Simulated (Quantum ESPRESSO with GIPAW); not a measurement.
# 29Si and 33S NMR of SiS2, calculated

Aim: the magnetic shielding of every site in SiS2.

Method: DFT, PBEsol, plane-wave PAW (pslibrary 1.0.0 recipes), scalar-relativistic, GIPAW; a patched development version of the program, in Quantum ESPRESSO with GIPAW 8.0dev (patched build).

## Step 1: The structure

The structure is monoclinic, space group P2_1/c (No. 14). The conventional cell has a = 6.424 Å, b = 7.947 Å, c = 5.880 Å, α = 90.00°, β = 104.07°, γ = 90.00°. Nearest to S lie 2 Si at 2.13 to 2.15 Å. S has 2 Si at 2.14 to 2.15 Å nearest. Nearest to Si lie 4 S at 2.13 to 2.15 Å. Farther neighbours and most contacts between anions are not listed.

The cell is a computed entry of the Materials Project; it need not be the form that is stable at ambient conditions.

This structure had its atoms relaxed beforehand (DFT, PBEsol, plane-wave PAW (pslibrary 1.0.0 recipes), Quantum ESPRESSO with GIPAW), starting from the database entry, since shieldings follow bond lengths closely.

## Step 2: Self-consistent run

GIPAW is a response on top of the ground state, so the wavefunctions come first. Their errors pass straight into the induced current, hence the tight threshold. No empty states are asked for: the response is solved without them. The mesh has a spacing of 0.28 Å⁻¹ at most. The PAW files were made with ld1.x from the pslibrary 1.0.0 recipes, with GIPAW reconstruction switched on.

File scf.in:

```
&control
  calculation = 'scf'
  prefix = 'x'
  outdir = './tmp/'
  pseudo_dir = './'
/
&system
  ibrav = 0
  nat = 12
  ntyp = 2
  ecutwfc = 55
  ecutrho = 330
  nbnd = 32
/
&electrons
  conv_thr = 1.0d-10
  mixing_beta = 0.7
  electron_maxstep = 100
/
ATOMIC_SPECIES
  S 32.060 S.pbesol-n-kjpaw_psl.1.0.0-gipaw.UPF
  Si 28.085 Si.pbesol-n-kjpaw_psl.1.0.0-gipaw.UPF
CELL_PARAMETERS angstrom
  6.42397861 0.00000000 0.00000000
  0.00000000 7.94685621 0.00000000
  -1.42980590 0.00000000 5.70307043
ATOMIC_POSITIONS crystal
  S 0.24323364 0.35467659 0.98519219
  S 0.75676636 0.85467659 0.51480781
  S 0.75676636 0.64532341 0.01480781
  S 0.24323364 0.14532341 0.48519219
  S 0.22301353 0.89606510 0.01480882
  S 0.77698647 0.39606510 0.48519118
  S 0.77698647 0.10393490 0.98519118
  S 0.22301353 0.60393490 0.51480882
  Si 0.11621902 0.13555072 0.11221981
  Si 0.88378098 0.63555072 0.38778019
  Si 0.88378098 0.86444928 0.88778019
  Si 0.11621902 0.36444928 0.61221981
K_POINTS automatic
  4 3 4 1 1 1
```

The run is started by

```console
> mpirun -np 4 pw.x -nk 4 -in scf.in > scf.out
```

The program printed:

```text
using ibrav=0 with symmetry is DISCOURAGED, use correct ibrav instead

     bravais-lattice index     =            0
     lattice parameter (alat)  =      12.1396  a.u.
     unit-cell volume          =    1964.7386 (a.u.)^3
     number of atoms/cell      =           12
     number of atomic types    =            2
     number of electrons       =        64.00
     number of Kohn-Sham states=           32
     kinetic-energy cutoff     =      55.0000  Ry
     charge density cutoff     =     330.0000  Ry
     scf convergence threshold =      1.0E-10
     mixing beta               =       0.7000
     number of iterations used =            8  plain     mixing
     Exchange-correlation= SLA-PW-PSX-PSC
                           (   1   4  10   8   0   0   0)
[...]
S                 6.00    32.06000     S ( 1.00)
     Si                4.00    28.08500     Si( 1.00)

      4 Sym. Ops., with inversion, found ( 2 have fractional translation)
[...]
number of k points=    16
[...]
Dense  grid:   198889 G-vectors     FFT dimensions: (  72,  90,  72)

     Smooth grid:   108283 G-vectors     FFT dimensions: (  60,  72,  54)

     Initial potential from superposition of free atoms

     starting charge      63.9976, renormalised to      64.0000
     Starting wfcs are   48 randomized atomic wfcs

     Self-consistent Calculation

     iteration #  1     ecut=    55.00 Ry     beta= 0.70
     Davidson diagonalization with overlap
     ethr =  1.00E-02,  avg # of iterations =  2.0

     Threshold (ethr) on eigenvalues was too large:
     Diagonalizing with lowered threshold

     Davidson diagonalization with overlap
     ethr =  6.49E-04,  avg # of iterations =  2.0

     total energy              =    -702.97227946 Ry
     estimated scf accuracy    <       0.40263123 Ry

     iteration #  2     ecut=    55.00 Ry     beta= 0.70
     Davidson diagonalization with overlap
     ethr =  6.29E-04,  avg # of iterations =  2.0

     total energy              =    -703.05891998 Ry
     estimated scf accuracy    <       0.06761140 Ry

     iteration #  3     ecut=    55.00 Ry     beta= 0.70
[...]
total energy              =    -703.07093771 Ry
     estimated scf accuracy    <       0.00425977 Ry

[...]
total energy              =    -703.07244439 Ry
[...]
iteration # 11     ecut=    55.00 Ry     beta= 0.70
     Davidson diagonalization with overlap
     ethr =  1.30E-12,  avg # of iterations =  6.2

     total energy              =    -703.07244439 Ry
     estimated scf accuracy    <          1.5E-09 Ry

     iteration # 12     ecut=    55.00 Ry     beta= 0.70
     Davidson diagonalization with overlap
     ethr =  1.30E-12,  avg # of iterations =  2.2

     End of self-consistent calculation
     [one-electron energies left out]

!    total energy              =    -703.07244439 Ry
     total all-electron energy =     -8693.711988 Ry
     estimated scf accuracy    <          1.6E-11 Ry

     The total energy is the sum of the following terms:
     one-electron contribution =     -23.55208979 Ry
     hartree contribution      =      40.20173783 Ry
     xc contribution           =     -64.83304679 Ry
     ewald contribution        =    -157.60537241 Ry
     one-center paw contrib.   =    -497.28367324 Ry

     convergence has been achieved in  12 iterations
[...]
JOB DONE.
```

It took 75 s on 4 MPI ranks of Arm Neoverse V2, shared host; peak memory 1.5 GiB; 5 min of CPU time.

It converged in 12 cycles to an estimated accuracy of 2e-11 Ry, on 16 irreducible k-points.

## Step 3: Magnetic response

The job finds the current that a weak uniform field induces (applied as a long wave, q_gipaw) and the field that this current makes at each nucleus. On atoms with p or d valence electrons much of the paramagnetic part arises close to the nucleus, where the PAW partial waves rebuild the true states. pawproj makes the reconstruction use the PAW data sets' own projectors.

File nmr.in:

```
&inputgipaw
  job = 'nmr'
  prefix = 'x'
  tmp_dir = './tmp/'
  restart_mode = 'from_scratch'
  verbosity = 'low'
  q_gipaw = 0.01
  spline_ps = .true.
  conv_threshold = 1.0d-11
  use_nmr_macroscopic_shape = .false.
  pawproj(1) = .true.
  pawproj(2) = .true.
/
```

The run is started by

```console
> mpirun -np 4 gipaw.x -in nmr.in > nmr.out
```

The program printed:

```text
[banner, memory and clock lines left out]
[a note of our patched build left out]

     Parallelizing q-star over 1 images

     IMPORTANT: XC functional enforced from input :
     Exchange-correlation= PBESOL
                           (   1   4  10   8   0   0   0)
     Any further DFT definition will be discarded
     Please, verify this is what you really want

[...]
alpha_pv=     28.2270 eV

     spline_ps is .false., expect some extrapolation errors

     q-space interpolation up to    66.00 Rydberg

     GIPAW job: nmr
     NMR macroscopic correction: no
[...]
Computing the magnetic susceptibility     isolve=0    ethr=  0.1000E-10
     Starting from scratch
     k-point #    1 of    16      pool #  1    cpu time:       1.6
[...]
End of magnetic susceptibility calculation

     f-sum rule (1st term):
           -68.4675          0.0000         -0.0206
             0.0000        -68.5032          0.0000
            -0.0203          0.0000        -68.4839

     f-sum rule (2nd term):
            -0.9625          0.0000          0.0175
             0.0000         -0.9231          0.0000
             0.0172          0.0000         -0.9398

     f-sum rule (should be   -69.4311):
           -69.4300          0.0000         -0.0031
             0.0000        -69.4263          0.0000
            -0.0031          0.0000        -69.4237

[... susceptibilities left out ...]
     Contributions to the NMR chemical shifts: -------------------------------

     Macroscopic shape contribution in ppm:                    0.00
             0.0000          0.0000          0.0000
             0.0000          0.0000          0.0000
             0.0000          0.0000          0.0000

     Core contribution in ppm:

     Atom  1  S   pos: (  0.023956  0.438757  0.874632)  core sigma:         978.84
     Atom  2  S   pos: (  0.642184  1.057287  0.457035)  core sigma:         978.84
     Atom  3  S   pos: (  0.753471  0.798305  0.013146)  core sigma:         978.84
     Atom  4  S   pos: (  0.135243  0.179774  0.430743)  core sigma:         978.84
     Atom  5  S   pos: (  0.219717  1.108488  0.013147)  core sigma:         978.84
     Atom  6  S   pos: (  0.668996  0.489957  0.430742)  core sigma:         978.84
     Atom  7  S   pos: (  0.557709  0.128574  0.874632)  core sigma:         978.84
     Atom  8  S   pos: (  0.108431  0.747105  0.457036)  core sigma:         978.84
     Atom  9  Si  pos: (  0.091242  0.167685  0.099626)  core sigma:         836.91
     Atom 10  Si  pos: (  0.797471  0.786215  0.344263)  core sigma:         836.91
     Atom 11  Si  pos: (  0.686185  1.069377  0.788152)  core sigma:         836.91
     Atom 12  Si  pos: ( -0.020045  0.450846  0.543516)  core sigma:         836.91

     Bare contribution in ppm:

     Atom  1  S   pos: (  0.023956  0.438757  0.874632)  bare sigma:          16.07
[...]
Atom  2  S   pos: (  0.642184  1.057287  0.457035)  bare sigma:          16.07
[...]
Atom  3  S   pos: (  0.753471  0.798305  0.013146)  bare sigma:          16.07
[...]
Atom  4  S   pos: (  0.135243  0.179774  0.430743)  bare sigma:          16.07
[...]
Atom  5  S   pos: (  0.219717  1.108488  0.013147)  bare sigma:          15.42
[...]
Atom  6  S   pos: (  0.668996  0.489957  0.430742)  bare sigma:          15.42
[...]
Atom  7  S   pos: (  0.557709  0.128574  0.874632)  bare sigma:          15.42
[...]
Atom  8  S   pos: (  0.108431  0.747105  0.457036)  bare sigma:          15.42
[...]
Atom  9  Si  pos: (  0.091242  0.167685  0.099626)  bare sigma:         -28.94
[...]
Atom 10  Si  pos: (  0.797471  0.786215  0.344263)  bare sigma:         -28.94
[...]
Atom 11  Si  pos: (  0.686185  1.069377  0.788152)  bare sigma:         -28.94
[...]
Atom 12  Si  pos: ( -0.020045  0.450846  0.543516)  bare sigma:         -28.94
[...]
Diamagnetic contribution in ppm:

     Atom  1  S   pos: (  0.023956  0.438757  0.874632)  dia sigma:          -5.52
[...]
Atom  2  S   pos: (  0.642184  1.057287  0.457035)  dia sigma:          -5.52
[...]
Atom  3  S   pos: (  0.753471  0.798305  0.013146)  dia sigma:          -5.52
[...]
Atom  4  S   pos: (  0.135243  0.179774  0.430743)  dia sigma:          -5.52
[...]
Atom  5  S   pos: (  0.219717  1.108488  0.013147)  dia sigma:          -5.58
[...]
Atom  6  S   pos: (  0.668996  0.489957  0.430742)  dia sigma:          -5.58
[...]
Atom  7  S   pos: (  0.557709  0.128574  0.874632)  dia sigma:          -5.58
[...]
Atom  8  S   pos: (  0.108431  0.747105  0.457036)  dia sigma:          -5.58
[...]
Atom  9  Si  pos: (  0.091242  0.167685  0.099626)  dia sigma:           1.61
[...]
Atom 10  Si  pos: (  0.797471  0.786215  0.344263)  dia sigma:           1.61
[...]
Atom 11  Si  pos: (  0.686185  1.069377  0.788152)  dia sigma:           1.61
[...]
Atom 12  Si  pos: ( -0.020045  0.450846  0.543516)  dia sigma:           1.61
[...]
Paramagnetic contribution in ppm:

     Atom  1  S   pos: (  0.023956  0.438757  0.874632)  para sigma:        -711.32
[...]
Atom  2  S   pos: (  0.642184  1.057287  0.457035)  para sigma:        -711.32
[...]
Atom  3  S   pos: (  0.753471  0.798305  0.013146)  para sigma:        -711.32
[...]
Atom  4  S   pos: (  0.135243  0.179774  0.430743)  para sigma:        -711.32
[...]
Atom  5  S   pos: (  0.219717  1.108488  0.013147)  para sigma:        -729.43
[...]
Atom  6  S   pos: (  0.668996  0.489957  0.430742)  para sigma:        -729.43
[...]
Atom  7  S   pos: (  0.557709  0.128574  0.874632)  para sigma:        -729.43
[...]
Atom  8  S   pos: (  0.108431  0.747105  0.457036)  para sigma:        -729.43
[...]
Atom  9  Si  pos: (  0.091242  0.167685  0.099626)  para sigma:        -516.66
[...]
Atom 10  Si  pos: (  0.797471  0.786215  0.344263)  para sigma:        -516.66
[...]
Atom 11  Si  pos: (  0.686185  1.069377  0.788152)  para sigma:        -516.66
[...]
Atom 12  Si  pos: ( -0.020045  0.450846  0.543516)  para sigma:        -516.66
[...]
Paramagnetic US occ-occ contribution in ppm:

     Atom  1  S   pos: (  0.023956  0.438757  0.874632)  para_oo sigma:          -2.26
[...]
Atom  2  S   pos: (  0.642184  1.057287  0.457035)  para_oo sigma:          -2.26
[...]
Atom  3  S   pos: (  0.753471  0.798305  0.013146)  para_oo sigma:          -2.26
[...]
Atom  4  S   pos: (  0.135243  0.179774  0.430743)  para_oo sigma:          -2.26
[...]
Atom  5  S   pos: (  0.219717  1.108488  0.013147)  para_oo sigma:          -1.98
[...]
Atom  6  S   pos: (  0.668996  0.489957  0.430742)  para_oo sigma:          -1.98
[...]
Atom  7  S   pos: (  0.557709  0.128574  0.874632)  para_oo sigma:          -1.98
[...]
Atom  8  S   pos: (  0.108431  0.747105  0.457036)  para_oo sigma:          -1.98
[...]
Atom  9  Si  pos: (  0.091242  0.167685  0.099626)  para_oo sigma:          -2.05
[...]
Atom 10  Si  pos: (  0.797471  0.786215  0.344263)  para_oo sigma:          -2.05
[...]
Atom 11  Si  pos: (  0.686185  1.069377  0.788152)  para_oo sigma:          -2.05
[...]
Atom 12  Si  pos: ( -0.020045  0.450846  0.543516)  para_oo sigma:          -2.05
[...]
Paramagnetic US L_R Q_R contribution in ppm:

     Atom  1  S   pos: (  0.023956  0.438757  0.874632)  para_lq sigma:         125.09
[...]
Atom  2  S   pos: (  0.642184  1.057287  0.457035)  para_lq sigma:         125.09
[...]
Atom  3  S   pos: (  0.753471  0.798305  0.013146)  para_lq sigma:         125.09
[...]
Atom  4  S   pos: (  0.135243  0.179774  0.430743)  para_lq sigma:         125.09
[...]
Atom  5  S   pos: (  0.219717  1.108488  0.013147)  para_lq sigma:         126.69
[...]
Atom  6  S   pos: (  0.668996  0.489957  0.430742)  para_lq sigma:         126.69
[...]
Atom  7  S   pos: (  0.557709  0.128574  0.874632)  para_lq sigma:         126.69
[...]
Atom  8  S   pos: (  0.108431  0.747105  0.457036)  para_lq sigma:         126.69
[...]
Atom  9  Si  pos: (  0.091242  0.167685  0.099626)  para_lq sigma:          25.18
[...]
Atom 10  Si  pos: (  0.797471  0.786215  0.344263)  para_lq sigma:          25.18
[...]
Atom 11  Si  pos: (  0.686185  1.069377  0.788152)  para_lq sigma:          25.18
[...]
Atom 12  Si  pos: ( -0.020045  0.450846  0.543516)  para_lq sigma:          25.18
[...]
Total NMR chemical shifts in ppm: ---------------------------------------
     (adopting the Simpson convention for anisotropy and asymmetry)-----------

     Atom  1  S   pos: (  0.023956  0.438757  0.874632)  Total sigma:         400.90
           366.0682        -16.6348        -16.2533
            -9.8967        366.1186        -48.6208
           -38.4698         -7.1548        470.5211

     S       1    anisotropy:    122.11    eta:    0.4707
[...]
Atom  2  S   pos: (  0.642184  1.057287  0.457035)  Total sigma:         400.90
[... its tensor is left out ...]
     Atom  3  S   pos: (  0.753471  0.798305  0.013146)  Total sigma:         400.90
[... its tensor is left out ...]
     Atom  4  S   pos: (  0.135243  0.179774  0.430743)  Total sigma:         400.90
[... its tensor is left out ...]
     Atom  5  S   pos: (  0.219717  1.108488  0.013147)  Total sigma:         383.97
           413.3429        -14.6392         13.8908
            -8.8317        432.8196         27.4140
            11.8452         26.3295        305.7492

     S       5    anisotropy:   -128.43    eta:    0.3392
[...]
Atom  6  S   pos: (  0.668996  0.489957  0.430742)  Total sigma:         383.97
[... its tensor is left out ...]
     Atom  7  S   pos: (  0.557709  0.128574  0.874632)  Total sigma:         383.97
[... its tensor is left out ...]
     Atom  8  S   pos: (  0.108431  0.747105  0.457036)  Total sigma:         383.97
[... its tensor is left out ...]
     Atom  9  Si  pos: (  0.091242  0.167685  0.099626)  Total sigma:         316.06
           314.7923         11.9729        -40.8302
             9.3690        283.5497        -10.7009
           -51.2324        -68.3986        349.8308

     Si      9    anisotropy:    118.61    eta:    0.3637
[...]
Atom 10  Si  pos: (  0.797471  0.786215  0.344263)  Total sigma:         316.06
[... its tensor is left out ...]
     Atom 11  Si  pos: (  0.686185  1.069377  0.788152)  Total sigma:         316.06
[... its tensor is left out ...]
     Atom 12  Si  pos: ( -0.020045  0.450846  0.543516)  Total sigma:         316.06
[... its tensor is left out ...]
```

Run time: 18 min. Hardware: 4 MPI ranks; peak memory 0.81 GiB.

The f-sum rule is met to 0.0074 of 69.4 (0.01 %). Converged shieldings require that this miss be small, but a small miss does not prove them.

From the symmetric part of each tensor, with principal values σ11 ≤ σ22 ≤ σ33: σ_iso is their mean, the span is σ33 − σ11 and the skew 3(σ_iso − σ22)/span. (gipaw.x prints an anisotropy in another convention.)

| site | atom no. | atoms in cell | σ_iso (ppm) | span (ppm) | skew |
| --- | --- | --- | --- | --- | --- |
| S(1) | 1 | 4 | 400.9 | 141.3 | 0.46 |
| S(2) | 5 | 4 | 384.0 | 143.0 | -0.59 |
| Si | 9 | 4 | 316.1 | 133.0 | 0.57 |

The macroscopic shape term is switched off. For a spherical sample the valence susceptibility of this run would add about 8 ppm to every site, a rough estimate, since the susceptibility converges slowly and lacks part of the PAW terms. Differences within the crystal don't depend on it, but shieldings of different compounds can't be compared to better than a few ppm without it.

In this run the largest span is that of S(2) (site symmetry 1), with principal values 298.3, 412.3 and 441.3 ppm.

33S also has a quadrupolar coupling here. It is not given: on PAW files the efg job of this gipaw.x leaves out the augmentation charge of neighbouring atoms and can miss by tens of per cent.

## Step 4: From shieldings to shifts

Covalently bonded atoms count as neighbours within 1.18 times the sum of their radii. Otherwise a cation's neighbours lie within 1.2 times its shortest bond (1.3 for large cations, each anion's radius taken off where they differ), and an anion's are the cations that count it.

| site | atom no. | atoms in cell | surroundings | bonds (Å) | σ_iso (ppm) |
| --- | --- | --- | --- | --- | --- |
| S(1) | 1 | 4 | bound to Si2 | 2.13 to 2.15 | 400.9 |
| S(2) | 5 | 4 | bound to Si2 | 2.14 to 2.15 | 384.0 |
| Si | 9 | 4 | SiS4 | 2.13 to 2.15 | 316.1 |

The 2 S sites spread over 16.9 ppm in shielding, from S(2) (least shielded) to S(1).

Simulated spectrum: 29Si static powder, 7.05 T (59.7 MHz), lines broadened by 2.7 ppm; the axis counts ppm from the isotropic position of Si, as −Δσ; rigid lattice, with dipolar and J couplings left out.

offset (ppm), intensity and a bar:
```
     69.9       0.00 
     64.8       0.00 
     59.6       0.01 
     54.5       0.14 ####
     49.8       0.46 ##############
     44.7       0.50 ###############
     39.6       0.55 ################
     34.8       0.61 ##################
     29.7       0.72 ######################
     25.0       1.00 ##############################
     24.6       0.98 ##############################
     19.9       0.68 ####################
     14.8       0.56 #################
      9.7       0.50 ###############
      4.5       0.45 ##############
     -0.2       0.42 #############
     -5.3       0.39 ############
    -10.4       0.37 ###########
    -15.1       0.35 ###########
    -20.2       0.34 ##########
    -25.4       0.32 ##########
    -30.1       0.31 #########
    -35.2       0.30 #########
    -40.3       0.29 #########
    -45.4       0.28 ########
    -50.2       0.27 ########
    -55.3       0.26 ########
    -60.4       0.26 ########
    -65.1       0.25 ########
    -70.2       0.24 #######
    -75.3       0.23 #######
    -80.1       0.05 ##
    -85.2       0.00 
    -90.3       0.00 
    -95.0       0.00
```

Most prominent maxima (ppm: height): 25.0: 1.00.

## Step 5: What the settings change

Each row names what was changed: the structure as given shows what the relaxation did.

Changes of σ_iso (ppm) against the run above (PBEsol, cutoffs 55 and 330 Ry, mesh 4×3×4, 75 min). Times are CPU times of pw.x and gipaw.x together, on 4 MPI ranks of Arm Neoverse V2, shared host; on a shared host they are rough.

| run | CPU time | f-sum miss | S(1) | S(2) | Si |
| --- | --- | --- | --- | --- | --- |
| structure as given | 72 min | 0.0073 | +8.5 | +5.6 | +2.4 |

## Step 6: Outcome

```json
{
  "29Si shielding without shape term": "316.1 ppm",
  "33S shielding without shape term": "384.0, 400.9 ppm"
}
```

What this shows: 29Si has one site (SiS4), with isotropic shielding 316.1 ppm (shape term left out). A shift needs a reference, δ = σ_ref − σ, fixed on measured compounds; for 29Si of this kind at this level too few were at hand, or they scattered too widely about a line, so none is given. A finer mesh and a higher cutoff were not carried through on these files. This build of gipaw.x prints that it is not audited and that its numbers are no references by themselves. It also reports spline_ps as false although the input sets it; why was not traced.

[Banner, clock, file and message-heading lines were taken out of the pw.x and gipaw.x logs.]

[Logs are printed without paths, hosts, clocks, repeated set-up lines and the standing remarks that a program may print on its own settings, such as how far it seeks lower states.]

[Hosts, paths, dates, database ids (printed as entryN), source tags and the programs' standing remarks are cut or masked in the printed files.]

[Where no reference line passes its bar on scatter, no shift is given, so a measured shift of this compound may stand uncompared.]
